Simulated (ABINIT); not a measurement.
# BaO (Fm-3m): a self-consistent loop beyond G0W0, cycle by cycle, part 3 of 4

How far does self-consistency move the gap of BaO (Fm-3m)?

ABINIT 10.8.3; PBE and many-body steps on it, plane waves. Known limits of the many-body steps: not at the basis limit; no spin-orbit coupling; coarse k mesh.

So far. Step 11 (Self-consistent COHSEX, cycle 3): Against the cycle before, the gap moves by +0.121 eV.

The database entry behind the starting cell differs from later determinations by our own check (about 0.7 % short), so it need not match the best structure at ambient conditions.

### 14. Self-consistent COHSEX, cycle 4

This step: self-consistent COHSEX on PBE, plane waves, norm-conserving pseudopotentials.

File run.abi:

```
acell 3*1.0 Angstrom
rprim 
  -0.000000000000 2.750000000000 2.750000000000
  2.750000000000 -0.000000000000 2.750000000000
  2.750000000000 2.750000000000 -0.000000000000
ntypat 2
znucl 56 8
natom 2
typat 1 2
xred 
  0.000000000000 0.000000000000 0.000000000000
  0.500000000000 0.500000000000 0.500000000000
pp_dirpath "pseudos"
pseudos "Ba.upf, O.upf"
ecut 36
ngkpt 4 4 4
nshiftk 1
shiftk 0 0 0
kptopt 1
chksymbreak 0
istwfk *1
occopt 1
irdwfk 1
optdriver 4
nband 75
gwcalctyp 27
ecutsigx 36
symsigma 0
nkptgw 8
kptgw 
  0.0000000000 0.0000000000 0.0000000000
  0.2500000000 0.0000000000 0.0000000000
  0.5000000000 0.0000000000 0.0000000000
  0.2500000000 0.2500000000 0.0000000000
  0.5000000000 0.2500000000 0.0000000000
  -0.2500000000 0.2500000000 0.0000000000
  0.5000000000 0.5000000000 0.0000000000
  -0.2500000000 0.5000000000 0.2500000000
bdgw 
  1 14
  1 14
  1 14
  1 14
  1 14
  1 14
  1 14
  1 14
ecuteps 5
irdscr 1
irdqps 1
rhoqpmix 0.3
indata_prefix "in"
outdata_prefix "out"
tmpdata_prefix "tmp"
```

Launch:

```
OMP_NUM_THREADS=1 mpirun -n 8 abinit run.abi > log
```

The program printed:

```text
.Version 10.8.3 of ABINIT. v10.8.2 released Aug 2026.

 Symmetries : space group Fm -3 m (#225); Bravais cF (face-center cubic)
[... echo of the input left out ...]
== DATASET  1 ==================================================================
-   mpi_nproc: 8, omp_nthreads: 1 (-1 if OMP is not activated)

--- !DatasetInfo
iteration_state: {dtset: 1, }
dimensions: {natom: 2, nkpt: 8, mband: 75, nsppol: 1, nspinor: 1, nspden: 1, mpw: 2914, }
cutoff_energies: {ecut:  36.0, pawecutdg:  -1.0, }
[...]
.  kptgw no:  3; Maximum DeltaE = (   0.064  -0.000) for band index:  7
[...]
.  kptgw no:  7; Maximum DeltaE = (   0.079   0.000) for band index:  2
.  kptgw no:  8; Maximum DeltaE = (   0.074  -0.000) for band index:  2

== END DATASET(S) ==============================================================
================================================================================

 -outvars: echo values of variables after computation  --------
           etotal      0.0000000000E+00
            nband          75
             nkpt           8
          spgroup         225
 [... the other variables as echoed above ...]

 Calculation completed.
```

The job ended after 15 s (8 MPI ranks of Intel Xeon 6975P-C (Granite Rapids), shared host; peak memory 2 GiB; 1.9 min of CPU time).

This step gave:

- quasiparticle gap on the mesh: 4.798 eV
- gap of the density functional on the mesh: 1.938 eV
- k of the valence top: 0.5, 0.5, 0
- k of the conduction bottom: 0.5, 0.5, 0
- least direct quasiparticle gap on the computed points: 4.798 eV

Against the cycle before, the gap moves by −0.058 eV.

### 15. Screening, 4×4×4 mesh, 75 bands, screening to 136.1 eV

This step: RPA screening on PBE, plane waves, norm-conserving pseudopotentials.

File run.abi:

```
acell 3*1.0 Angstrom
rprim 
  -0.000000000000 2.750000000000 2.750000000000
  2.750000000000 -0.000000000000 2.750000000000
  2.750000000000 2.750000000000 -0.000000000000
ntypat 2
znucl 56 8
natom 2
typat 1 2
xred 
  0.000000000000 0.000000000000 0.000000000000
  0.500000000000 0.500000000000 0.500000000000
pp_dirpath "pseudos"
pseudos "Ba.upf, O.upf"
ecut 36
ngkpt 4 4 4
nshiftk 1
shiftk 0 0 0
kptopt 1
chksymbreak 0
istwfk *1
occopt 1
irdwfk 1
optdriver 3
nband 75
ecuteps 5
inclvkb 2
awtr 1
symchi 1
gwcalctyp 27
nfreqre 1
nfreqim 0
mbpt_sciss 3.172 eV
nqptdm 1
qptdm 
  0 0 0
indata_prefix "in"
outdata_prefix "out"
tmpdata_prefix "tmp"
```

The program printed:

```text
.Version 10.8.3 of ABINIT. v10.8.2 released Aug 2026.

 Symmetries : space group Fm -3 m (#225); Bravais cF (face-center cubic)
[... echo of the input left out ...]
== DATASET  1 ==================================================================
-   mpi_nproc: 8, omp_nthreads: 1 (-1 if OMP is not activated)

--- !DatasetInfo
iteration_state: {dtset: 1, }
dimensions: {natom: 2, nkpt: 8, mband: 75, nsppol: 1, nspinor: 1, nspden: 1, mpw: 2914, }
cutoff_energies: {ecut:  36.0, pawecutdg:  -1.0, }
[...]
[... chi0 elements left out ...]
 For q-point:  0.000010 0.000020 0.000030
  dielectric constant =   3.2444
  dielectric constant without local fields =   3.5640

  Average fulfillment of the sum rule on Im[epsilon] for q-point    1 :     81.64  [%]
[... wings left out ...]
== END DATASET(S) ==============================================================
================================================================================

 -outvars: echo values of variables after computation  --------
           etotal      0.0000000000E+00
            nband          75
             nkpt           8
          spgroup         225
 [... the other variables as echoed above ...]

 Calculation completed.
```

It took 2.3 s on 8 MPI ranks; peak memory 0.14 GiB.

This step gave:

```
ε∞ with local fields, on this mesh, along the program's q direction : 3.244
the same without local fields                                       : 3.564
plasma frequency                                                    : 23.03 eV
plane waves in the screening matrix                                 : 169
```

This screening uses the functional's bands under a rigid shift, the mean opening of the cycle before.

### 16. Screening, 4×4×4 mesh, 75 bands, screening to 136.1 eV

This step: RPA screening on PBE from quasiparticle energies and orbitals, plane waves, norm-conserving pseudopotentials.

Changes to run.abi since step 15:

```diff
@@ -32,6 +32,12 @@
 nfreqim 0
-mbpt_sciss 3.172 eV
-nqptdm 1
+irdqps 1
+nqptdm 7
 qptdm 
-  0 0 0
+  0.2500000000 0.0000000000 0.0000000000
+  0.5000000000 0.0000000000 0.0000000000
+  0.2500000000 0.2500000000 0.0000000000
+  0.5000000000 0.2500000000 0.0000000000
+  -0.2500000000 0.2500000000 0.0000000000
+  0.5000000000 0.5000000000 0.0000000000
+  -0.2500000000 0.5000000000 0.2500000000
 indata_prefix "in"
```

File mrgscr.stdin:

```
2
merged
q0_SCR
out_SCR
1
```

Launch:

```
OMP_NUM_THREADS=1 mpirun -n 8 abinit run.abi > log; mrgscr < mrgscr.stdin
```

The program printed:

```text
.Version 10.8.3 of ABINIT. v10.8.2 released Aug 2026.

 Symmetries : space group Fm -3 m (#225); Bravais cF (face-center cubic)
[... echo of the input left out ...]
== DATASET  1 ==================================================================
-   mpi_nproc: 8, omp_nthreads: 1 (-1 if OMP is not activated)

--- !DatasetInfo
iteration_state: {dtset: 1, }
dimensions: {natom: 2, nkpt: 8, mband: 75, nsppol: 1, nspinor: 1, nspden: 1, mpw: 2914, }
cutoff_energies: {ecut:  36.0, pawecutdg:  -1.0, }
[...]
q-point number  1        q = ( 0.250000, 0.000000, 0.000000) [r.l.u.]
--------------------------------------------------------------------------------
[... chi0 elements left out ...]
  Average fulfillment of the sum rule on Im[epsilon] for q-point    2 :    106.24  [%]

--------------------------------------------------------------------------------
  q-point number  2        q = ( 0.500000, 0.000000, 0.000000) [r.l.u.]
--------------------------------------------------------------------------------
[... chi0 elements left out ...]
  Average fulfillment of the sum rule on Im[epsilon] for q-point    3 :     96.85  [%]

 [... 5 further q-points ...]
```

The job ended after 4.8 s (8 MPI ranks; peak memory 1 GiB; 36 s of CPU time).

This step gave:

```yaml
plasma_frequency: 23.03 eV
plane_waves_in_the_screening_matrix: 169
```

This screening reads the quasiparticle levels of the cycle before.

### 17. Self-consistent COHSEX, cycle 5

This step: self-consistent COHSEX on PBE, plane waves, norm-conserving pseudopotentials.

Changes to run.abi since step 16:

```diff
@@ -23,14 +23,10 @@
 irdwfk 1
-optdriver 3
+optdriver 4
 nband 75
-ecuteps 5
-inclvkb 2
-awtr 1
-symchi 1
 gwcalctyp 27
-nfreqre 1
-nfreqim 0
-irdqps 1
-nqptdm 7
-qptdm 
+ecutsigx 36
+symsigma 0
+nkptgw 8
+kptgw 
+  0.0000000000 0.0000000000 0.0000000000
   0.2500000000 0.0000000000 0.0000000000
@@ -42,2 +38,15 @@
   -0.2500000000 0.5000000000 0.2500000000
+bdgw 
+  1 14
+  1 14
+  1 14
+  1 14
+  1 14
+  1 14
+  1 14
+  1 14
+ecuteps 5
+irdscr 1
+irdqps 1
+rhoqpmix 0.3
 indata_prefix "in"
```

Launch:

```
OMP_NUM_THREADS=1 mpirun -n 8 abinit run.abi > log
```

The program printed:

```text
.Version 10.8.3 of ABINIT. v10.8.2 released Aug 2026.

 Symmetries : space group Fm -3 m (#225); Bravais cF (face-center cubic)
[... echo of the input left out ...]
== DATASET  1 ==================================================================
-   mpi_nproc: 8, omp_nthreads: 1 (-1 if OMP is not activated)

--- !DatasetInfo
iteration_state: {dtset: 1, }
dimensions: {natom: 2, nkpt: 8, mband: 75, nsppol: 1, nspinor: 1, nspden: 1, mpw: 2914, }
cutoff_energies: {ecut:  36.0, pawecutdg:  -1.0, }
[...]
.  kptgw no:  3; Maximum DeltaE = (   0.065   0.000) for band index:  2
[...]
.  kptgw no:  7; Maximum DeltaE = (   0.076  -0.000) for band index:  2
.  kptgw no:  8; Maximum DeltaE = (   0.072   0.000) for band index:  2

== END DATASET(S) ==============================================================
================================================================================

 -outvars: echo values of variables after computation  --------
           etotal      0.0000000000E+00
            nband          75
             nkpt           8
          spgroup         225
 [... the other variables as echoed above ...]

 Calculation completed.
```

Wall time 15 s (8 MPI ranks); peak memory 2 GiB; 1.9 min of CPU time.

This step gave:

| Property | Result |
| --- | --- |
| quasiparticle gap on the mesh | 4.719 eV |
| gap of the density functional on the mesh | 1.938 eV |
| k of the valence top | 0.5, 0.5, 0 |
| k of the conduction bottom | 0.5, 0.5, 0 |
| least direct quasiparticle gap on the computed points | 4.719 eV |

Against the cycle before, the gap moves by −0.079 eV.

### 18. Screening, 4×4×4 mesh, 75 bands, screening to 136.1 eV

This step: RPA screening on PBE, plane waves, norm-conserving pseudopotentials.

File run.abi:

```
acell 3*1.0 Angstrom
rprim 
  -0.000000000000 2.750000000000 2.750000000000
  2.750000000000 -0.000000000000 2.750000000000
  2.750000000000 2.750000000000 -0.000000000000
ntypat 2
znucl 56 8
natom 2
typat 1 2
xred 
  0.000000000000 0.000000000000 0.000000000000
  0.500000000000 0.500000000000 0.500000000000
pp_dirpath "pseudos"
pseudos "Ba.upf, O.upf"
ecut 36
ngkpt 4 4 4
nshiftk 1
shiftk 0 0 0
kptopt 1
chksymbreak 0
istwfk *1
occopt 1
irdwfk 1
optdriver 3
nband 75
ecuteps 5
inclvkb 2
awtr 1
symchi 1
gwcalctyp 27
nfreqre 1
nfreqim 0
mbpt_sciss 3.104 eV
nqptdm 1
qptdm 
  0 0 0
indata_prefix "in"
outdata_prefix "out"
tmpdata_prefix "tmp"
```

The program printed:

```text
.Version 10.8.3 of ABINIT. v10.8.2 released Aug 2026.

 Symmetries : space group Fm -3 m (#225); Bravais cF (face-center cubic)
[... echo of the input left out ...]
== DATASET  1 ==================================================================
-   mpi_nproc: 8, omp_nthreads: 1 (-1 if OMP is not activated)

--- !DatasetInfo
iteration_state: {dtset: 1, }
dimensions: {natom: 2, nkpt: 8, mband: 75, nsppol: 1, nspinor: 1, nspden: 1, mpw: 2914, }
cutoff_energies: {ecut:  36.0, pawecutdg:  -1.0, }
[...]
[... chi0 elements left out ...]
 For q-point:  0.000010 0.000020 0.000030
  dielectric constant =   3.2574
  dielectric constant without local fields =   3.5792

  Average fulfillment of the sum rule on Im[epsilon] for q-point    1 :     81.49  [%]
[... wings left out ...]
== END DATASET(S) ==============================================================
================================================================================

 -outvars: echo values of variables after computation  --------
           etotal      0.0000000000E+00
            nband          75
             nkpt           8
          spgroup         225
 [... the other variables as echoed above ...]

 Calculation completed.
```

Elapsed: 2.2 s, on 8 MPI ranks; peak memory 0.14 GiB; 16 s of CPU time.

This step gave:

```yaml
eps_infinity_with_local_fields_on_this_mesh_along_the_program_s_q_direction: 3.257
the_same_without_local_fields: 3.579
plasma_frequency: 23.03 eV
plane_waves_in_the_screening_matrix: 169
```

This screening uses the functional's bands under a rigid shift, the mean opening of the cycle before.

### 19. Screening, 4×4×4 mesh, 75 bands, screening to 136.1 eV

This step: RPA screening on PBE from quasiparticle energies and orbitals, plane waves, norm-conserving pseudopotentials.

Changes to run.abi since step 18:

```diff
@@ -32,6 +32,12 @@
 nfreqim 0
-mbpt_sciss 3.104 eV
-nqptdm 1
+irdqps 1
+nqptdm 7
 qptdm 
-  0 0 0
+  0.2500000000 0.0000000000 0.0000000000
+  0.5000000000 0.0000000000 0.0000000000
+  0.2500000000 0.2500000000 0.0000000000
+  0.5000000000 0.2500000000 0.0000000000
+  -0.2500000000 0.2500000000 0.0000000000
+  0.5000000000 0.5000000000 0.0000000000
+  -0.2500000000 0.5000000000 0.2500000000
 indata_prefix "in"
```

mrgscr.stdin is that of step 16.

Launch:

```
OMP_NUM_THREADS=1 mpirun -n 8 abinit run.abi > log; mrgscr < mrgscr.stdin
```

The program printed:

```text
.Version 10.8.3 of ABINIT. v10.8.2 released Aug 2026.

 Symmetries : space group Fm -3 m (#225); Bravais cF (face-center cubic)
[... echo of the input left out ...]
== DATASET  1 ==================================================================
-   mpi_nproc: 8, omp_nthreads: 1 (-1 if OMP is not activated)

--- !DatasetInfo
iteration_state: {dtset: 1, }
dimensions: {natom: 2, nkpt: 8, mband: 75, nsppol: 1, nspinor: 1, nspden: 1, mpw: 2914, }
cutoff_energies: {ecut:  36.0, pawecutdg:  -1.0, }
[...]
q-point number  1        q = ( 0.250000, 0.000000, 0.000000) [r.l.u.]
--------------------------------------------------------------------------------
[... chi0 elements left out ...]
  Average fulfillment of the sum rule on Im[epsilon] for q-point    2 :    106.23  [%]

--------------------------------------------------------------------------------
  q-point number  2        q = ( 0.500000, 0.000000, 0.000000) [r.l.u.]
--------------------------------------------------------------------------------
[... chi0 elements left out ...]
  Average fulfillment of the sum rule on Im[epsilon] for q-point    3 :     96.83  [%]

 [... 5 further q-points ...]
```

Elapsed: 4.7 s, on 8 MPI ranks; peak memory 1 GiB.

This step gave:

```
plasma frequency                    : 23.03 eV
plane waves in the screening matrix : 169
```

This screening reads the quasiparticle levels of the cycle before.

### 20. Self-consistent COHSEX, cycle 6

This step: self-consistent COHSEX on PBE, plane waves, norm-conserving pseudopotentials.

Changes to run.abi since step 19:

```diff
@@ -23,14 +23,10 @@
 irdwfk 1
-optdriver 3
+optdriver 4
 nband 75
-ecuteps 5
-inclvkb 2
-awtr 1
-symchi 1
 gwcalctyp 27
-nfreqre 1
-nfreqim 0
-irdqps 1
-nqptdm 7
-qptdm 
+ecutsigx 36
+symsigma 0
+nkptgw 8
+kptgw 
+  0.0000000000 0.0000000000 0.0000000000
   0.2500000000 0.0000000000 0.0000000000
@@ -42,2 +38,15 @@
   -0.2500000000 0.5000000000 0.2500000000
+bdgw 
+  1 14
+  1 14
+  1 14
+  1 14
+  1 14
+  1 14
+  1 14
+  1 14
+ecuteps 5
+irdscr 1
+irdqps 1
+rhoqpmix 0.3
 indata_prefix "in"
```

Launch:

```
OMP_NUM_THREADS=1 mpirun -n 8 abinit run.abi > log
```

The program printed:

```text
.Version 10.8.3 of ABINIT. v10.8.2 released Aug 2026.

 Symmetries : space group Fm -3 m (#225); Bravais cF (face-center cubic)
[... echo of the input left out ...]
== DATASET  1 ==================================================================
-   mpi_nproc: 8, omp_nthreads: 1 (-1 if OMP is not activated)

--- !DatasetInfo
iteration_state: {dtset: 1, }
dimensions: {natom: 2, nkpt: 8, mband: 75, nsppol: 1, nspinor: 1, nspden: 1, mpw: 2914, }
cutoff_energies: {ecut:  36.0, pawecutdg:  -1.0, }
[...]
.  kptgw no:  3; Maximum DeltaE = (   0.025   0.000) for band index:  2
[...]
.  kptgw no:  7; Maximum DeltaE = (   0.028  -0.000) for band index:  2
.  kptgw no:  8; Maximum DeltaE = (   0.027  -0.000) for band index:  2

== END DATASET(S) ==============================================================
================================================================================

 -outvars: echo values of variables after computation  --------
           etotal      0.0000000000E+00
            nband          75
             nkpt           8
          spgroup         225
 [... the other variables as echoed above ...]

 Calculation completed.
```

It took 15 s on 8 MPI ranks; peak memory 2 GiB; 1.9 min of CPU time.

Numbers from this step:

* quasiparticle gap on the mesh: 4.682 eV
* gap of the density functional on the mesh: 1.938 eV
* k of the valence top: 0.5, 0.5, 0
* k of the conduction bottom: 0.5, 0.5, 0
* least direct quasiparticle gap on the computed points: 4.682 eV

Against the cycle before, the gap moves by −0.037 eV.

### 21. Screening, 4×4×4 mesh, 75 bands, screening to 136.1 eV

This step: RPA screening on PBE, plane waves, norm-conserving pseudopotentials.

File run.abi:

```
acell 3*1.0 Angstrom
rprim 
  -0.000000000000 2.750000000000 2.750000000000
  2.750000000000 -0.000000000000 2.750000000000
  2.750000000000 2.750000000000 -0.000000000000
ntypat 2
znucl 56 8
natom 2
typat 1 2
xred 
  0.000000000000 0.000000000000 0.000000000000
  0.500000000000 0.500000000000 0.500000000000
pp_dirpath "pseudos"
pseudos "Ba.upf, O.upf"
ecut 36
ngkpt 4 4 4
nshiftk 1
shiftk 0 0 0
kptopt 1
chksymbreak 0
istwfk *1
occopt 1
irdwfk 1
optdriver 3
nband 75
ecuteps 5
inclvkb 2
awtr 1
symchi 1
gwcalctyp 27
nfreqre 1
nfreqim 0
mbpt_sciss 3.070 eV
nqptdm 1
qptdm 
  0 0 0
indata_prefix "in"
outdata_prefix "out"
tmpdata_prefix "tmp"
```

The program printed:

```text
.Version 10.8.3 of ABINIT. v10.8.2 released Aug 2026.

 Symmetries : space group Fm -3 m (#225); Bravais cF (face-center cubic)
[... echo of the input left out ...]
== DATASET  1 ==================================================================
-   mpi_nproc: 8, omp_nthreads: 1 (-1 if OMP is not activated)

--- !DatasetInfo
iteration_state: {dtset: 1, }
dimensions: {natom: 2, nkpt: 8, mband: 75, nsppol: 1, nspinor: 1, nspden: 1, mpw: 2914, }
cutoff_energies: {ecut:  36.0, pawecutdg:  -1.0, }
[...]
[... chi0 elements left out ...]
 For q-point:  0.000010 0.000020 0.000030
  dielectric constant =   3.2640
  dielectric constant without local fields =   3.5869

  Average fulfillment of the sum rule on Im[epsilon] for q-point    1 :     81.41  [%]
[... wings left out ...]
== END DATASET(S) ==============================================================
================================================================================

 -outvars: echo values of variables after computation  --------
           etotal      0.0000000000E+00
            nband          75
             nkpt           8
          spgroup         225
 [... the other variables as echoed above ...]

 Calculation completed.
```

The job ended after 2.2 s (8 MPI ranks; peak memory 0.14 GiB; 16 s of CPU time).

Numbers from this step:

- ε∞ with local fields, on this mesh, along the program's q direction: 3.264
- the same without local fields: 3.587
- plasma frequency: 23.03 eV
- plane waves in the screening matrix: 169

This screening uses the functional's bands under a rigid shift, the mean opening of the cycle before.

(Part 3 of 4 ends here.)

[Paths, hosts, dates, memory and timing lines, banners, echoed tables and standing remarks are left out of the program output.]

[Logs are printed without paths, hosts, clocks, repeated set-up lines and the standing remarks that a program may print on its own settings, such as how far it seeks lower states.]

[Runs of the session that timed out or met a known fault of the program may be left out.]

[Hosts, paths, dates, database ids (printed as entryN), source tags and the programs' standing remarks are cut or masked in the printed files.]

[G0W0 gaps are taken among the corrected bands and points alone; a level outside them can change the order at an edge.]

[Where the unnamed code stands beside ABINIT at settings called matched, ABINIT's density can come from a denser mesh and the files from another edition; pairs whose starting gaps differed by over 0.03 eV were left out, so agreement reads better than it is.]
